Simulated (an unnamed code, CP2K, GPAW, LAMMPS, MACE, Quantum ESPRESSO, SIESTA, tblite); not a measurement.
**Amorphous 29Ga2O3-71GeO2 (mol %) (86 atoms): forces by two methods**

86 atoms (14 Fe, 17 Ge, 55 O) placed at random at 3.54 g/cm³, melted at 5000 K for 10 ps at fixed volume with the Morse and Coulomb pair potential with partial charges (Pedone, Malavasi, Menziani, Cormack and Segre, J. Phys. Chem. B 110, 11780 (2006)). Quenched from 5000 K to 300 K at 100 K/ps and fixed volume, held 5 ps, then minimised at fixed cell. Then Fe was replaced by Ga and the cell scaled by 1.006 (the potential has no terms for the new elements, so the cell is a start for a DFT relaxation).

Two calculations on one geometry. First: Kohn-Sham DFT, PBE, SSSP efficiency 1.3.0 pseudopotentials, plane waves; sssp-1.3.0-efficiency; 60/480 Ry; levels smeared at 580 K (Quantum ESPRESSO 7.5; sssp-pbe-1.3.0-efficiency, cutoffs 60/480 Ry, Γ point). Second: Kohn-Sham DFT, PBE, PAW, plane waves; plane waves 500 eV; levels smeared at 580 K; far from plane-wave PBE on this cell, through basis, grid or potentials (GPAW 26.7.0; Γ point).

Cell vectors (Å):

```
11.142 0.000 0.000
0.000 11.142 0.000
0.000 0.000 11.142
```

Atom, position (Å) and force of the first calculation (eV/Å):

```
1 Ga 9.002 3.279 6.398 -0.679 -0.139 -0.196
2 Ga 8.914 10.572 9.692 -0.074 -0.849 -0.114
3 Ga 9.956 6.596 2.277 0.369 -0.130 -1.091
4 Ga 10.732 2.377 8.827 1.278 1.073 0.407
5 Ga 5.110 2.273 2.528 -0.140 -0.278 -0.134
6 Ga 0.761 10.753 9.601 1.370 -0.385 -0.981
7 Ga 10.235 1.299 0.956 0.715 0.142 1.875
8 Ga 10.487 10.251 3.635 -0.106 1.224 -0.150
9 Ga 5.336 0.852 8.841 -0.707 0.715 -1.403
10 Ga 9.968 7.043 5.569 -0.538 -0.057 0.646
11 Ga 10.715 9.822 6.616 -0.040 0.169 -0.176
12 Ga 2.737 10.875 6.965 -0.621 -0.418 -1.105
13 Ga 8.103 1.572 3.791 -0.220 0.599 0.551
14 Ga 8.194 5.017 4.542 -0.374 -0.921 0.705
15 Ge 3.805 9.317 9.695 -0.041 -0.398 -0.069
16 Ge 7.725 0.048 7.022 -0.672 -0.168 -0.563
17 Ge 0.662 5.080 10.702 -0.757 -0.245 -0.753
18 Ge 10.476 7.445 9.012 -0.920 -1.219 0.650
19 Ge 5.146 10.156 1.559 0.013 0.138 0.803
20 Ge 2.695 2.869 9.582 -0.237 0.132 -0.897
21 Ge 1.568 5.964 4.045 1.392 -0.721 0.239
22 Ge 8.138 4.866 9.362 0.517 1.196 -0.416
23 Ge 8.301 9.777 1.899 -0.721 -0.170 -0.662
24 Ge 5.792 2.674 5.750 0.287 0.644 0.860
25 Ge 3.633 8.746 4.220 1.171 0.370 0.861
26 Ge 0.654 1.736 5.579 1.092 -0.802 -0.716
27 Ge 8.005 3.902 1.551 -0.587 -0.793 -0.759
28 Ge 1.633 3.025 2.555 0.025 -0.638 0.614
29 Ge 5.411 6.606 8.242 0.306 0.043 -0.997
30 Ge 3.195 4.535 6.630 1.419 -0.270 0.591
31 Ge 6.758 8.195 5.603 -1.314 0.323 0.880
32 O 8.558 5.243 2.588 0.560 1.645 1.018
33 O 11.008 0.228 5.178 -1.177 -2.086 -0.362
34 O 5.738 1.489 7.027 -0.120 -1.378 1.480
35 O 2.172 1.344 6.257 1.876 -0.325 0.864
36 O 4.294 3.514 5.720 -1.238 0.170 -0.958
37 O 2.177 4.164 10.653 1.377 0.635 1.287
38 O 7.973 7.123 4.923 1.411 -0.765 -0.731
39 O 8.728 2.302 1.736 0.784 -1.475 0.069
40 O 1.516 1.570 9.392 -1.863 -0.965 -0.307
41 O 2.007 5.235 5.577 -0.712 -0.074 0.802
42 O 1.003 10.386 7.705 -0.055 -0.140 0.307
43 O 9.488 5.206 6.026 -0.405 0.449 -1.114
44 O 4.044 10.538 8.400 0.717 1.317 -1.198
45 O 6.430 3.612 2.178 -1.516 -0.037 0.297
46 O 8.533 10.588 0.406 0.430 1.289 -2.231
47 O 10.337 8.892 4.953 0.320 0.289 0.601
48 O 1.791 4.749 2.856 0.379 0.848 -1.081
49 O 8.576 10.893 3.260 0.064 0.889 1.438
50 O 8.574 3.499 8.329 0.689 -1.100 -0.573
51 O 2.176 9.621 10.084 -1.963 -0.075 0.802
52 O 4.735 9.889 11.035 0.645 0.156 -0.331
53 O 3.993 9.614 2.743 -1.150 -0.153 -0.231
54 O 10.250 0.859 10.019 0.193 -0.503 0.318
55 O 6.133 1.864 4.241 -0.014 -1.081 -2.061
56 O 0.640 6.508 9.639 1.738 0.512 -0.323
57 O 2.990 9.711 5.497 -0.607 0.591 0.795
58 O 6.427 7.499 7.155 0.506 0.098 0.710
59 O 2.535 7.405 3.946 -0.032 0.221 -0.671
60 O 4.517 7.832 9.137 -0.340 -0.234 0.693
61 O 4.246 5.758 7.292 -0.251 0.594 -0.117
62 O 11.008 6.401 3.942 -1.552 0.703 -0.075
63 O 5.238 8.242 4.777 0.114 -0.582 -0.615
64 O 6.975 3.964 5.749 1.413 1.458 0.493
65 O 10.884 3.912 9.809 -1.523 -1.022 -0.768
66 O 4.221 2.075 9.691 1.785 -0.591 0.560
67 O 9.352 8.432 2.194 1.289 -1.785 0.533
68 O 8.189 1.377 6.048 0.522 1.332 -1.299
69 O 0.519 2.550 1.320 -0.560 -0.095 -0.968
70 O 7.267 9.823 6.059 -0.207 -0.240 -0.947
71 O 8.997 3.158 4.333 0.159 -0.379 0.542
72 O 6.643 9.338 1.915 -0.383 -1.587 0.314
73 O 10.932 5.742 0.901 -0.660 0.612 1.556
74 O 0.920 2.505 4.078 -0.652 0.419 0.395
75 O 10.520 7.829 7.309 0.174 0.517 -2.332
76 O 5.556 0.657 1.721 0.183 1.815 0.039
77 O 6.516 5.488 8.994 -0.430 -0.566 0.723
78 O 10.915 10.986 1.980 0.121 -0.147 0.021
79 O 7.147 0.039 8.729 -0.722 0.242 1.593
80 O 9.125 6.334 9.220 -0.744 0.164 0.154
81 O 10.261 9.069 9.666 0.018 1.739 0.843
82 O 10.802 2.404 6.876 -1.611 1.249 1.363
83 O 3.249 2.442 2.432 1.739 -0.445 -0.234
84 O 2.646 3.703 8.039 -0.890 0.129 -0.470
85 O 9.312 10.668 7.627 0.986 -0.527 1.252
86 O 8.091 4.350 11.033 -0.019 0.109 -0.365
```

**Question.** What forces does the second calculation give?

Atom and force (eV/Å):

```
1 -0.779 -0.211 -0.358
2 -0.176 -0.916 -0.598
3 0.287 -0.080 -0.933
4 1.268 0.573 0.151
5 -0.023 -0.084 0.177
6 0.896 -0.072 -0.907
7 0.458 0.104 1.515
8 -0.245 1.190 -0.032
9 -0.494 0.403 -1.468
10 -0.599 -0.019 0.596
11 -0.106 0.021 -0.411
12 -0.418 -0.609 -0.732
13 -0.420 0.529 0.493
14 -0.499 -0.815 0.663
15 0.047 -0.424 -0.297
16 -0.929 -0.139 -0.291
17 -0.568 -0.197 -0.744
18 -1.012 -1.164 0.710
19 -0.103 -0.050 0.820
20 -0.381 0.156 -0.815
21 1.328 -0.654 0.329
22 0.586 1.252 -0.530
23 -0.616 -0.064 -0.483
24 0.464 0.586 0.922
25 1.269 0.289 0.811
26 0.872 -0.770 -0.581
27 -0.344 -0.774 -0.630
28 -0.053 -0.599 0.653
29 0.294 0.085 -0.844
30 1.445 -0.310 0.519
31 -1.203 0.416 0.770
32 0.504 1.763 1.111
33 -1.390 -2.369 -0.331
34 -0.022 -1.678 1.647
35 2.279 0.197 0.863
36 -1.502 0.240 -1.208
37 1.622 0.788 1.566
38 1.719 -1.054 -0.938
39 0.718 -1.739 0.227
40 -2.140 -1.267 -0.359
41 -0.998 -0.063 0.860
42 0.146 -0.127 0.462
43 -0.295 0.330 -0.912
44 0.834 1.337 -1.274
45 -1.743 0.169 0.482
46 0.412 1.661 -2.345
47 0.294 -0.031 0.597
48 0.515 0.851 -1.450
49 0.145 0.842 1.661
50 0.754 -1.430 -0.594
51 -2.180 -0.295 1.093
52 0.835 0.261 -0.430
53 -1.430 -0.065 -0.266
54 0.242 -0.469 0.512
55 0.052 -1.331 -2.370
56 2.198 0.462 -0.285
57 -0.767 0.567 0.833
58 0.743 0.144 0.880
59 -0.028 0.314 -0.817
60 -0.370 -0.422 0.741
61 -0.334 0.648 -0.275
62 -1.824 0.749 -0.030
63 -0.035 -0.702 -0.739
64 1.654 1.704 0.604
65 -1.767 -0.681 -0.577
66 1.950 -0.425 0.922
67 1.558 -1.893 0.670
68 0.658 1.776 -1.672
69 -0.651 0.016 -1.339
70 -0.238 -0.299 -1.138
71 0.442 -0.120 0.596
72 -0.560 -2.003 0.391
73 -0.640 0.609 1.622
74 -0.747 0.611 0.178
75 0.254 0.705 -2.646
76 0.549 1.942 -0.228
77 -0.455 -0.758 0.870
78 0.466 -0.250 -0.330
79 -0.679 0.153 1.864
80 -0.872 0.201 0.192
81 0.100 2.042 0.979
82 -1.786 1.420 1.379
83 1.686 -0.608 -0.342
84 -1.124 0.090 -0.383
85 1.002 -0.455 1.517
86 0.006 0.115 -0.524
```

The two sets differ by 186 meV/Å r.m.s., 22 % of the r.m.s. force of the Quantum ESPRESSO run. The network of bonds at the start is that of the classical potential that made the cell, and needn't be the one that DFT or experiment would give. The electronic-structure runs sample only Γ, in a cell whose shortest periodic width is 11 Å.

What the underlying runs cost (PBE, Ga14Ge17O55, 86 atoms, k-mesh 1×1×1), on shared hosts:

| program | run | hardware | wall time |
| --- | --- | --- | --- |
| Quantum ESPRESSO's pw.x | SCF | 4 MPI ranks of Arm Neoverse V2 | 7.6 min |

[Logs are printed without paths, hosts, clocks, repeated set-up lines and the standing remarks that a program may print on its own settings, such as how far it seeks lower states.]

[Hosts, paths, dates, database ids (printed as entryN), source tags and the programs' standing remarks are cut or masked in the printed files.]
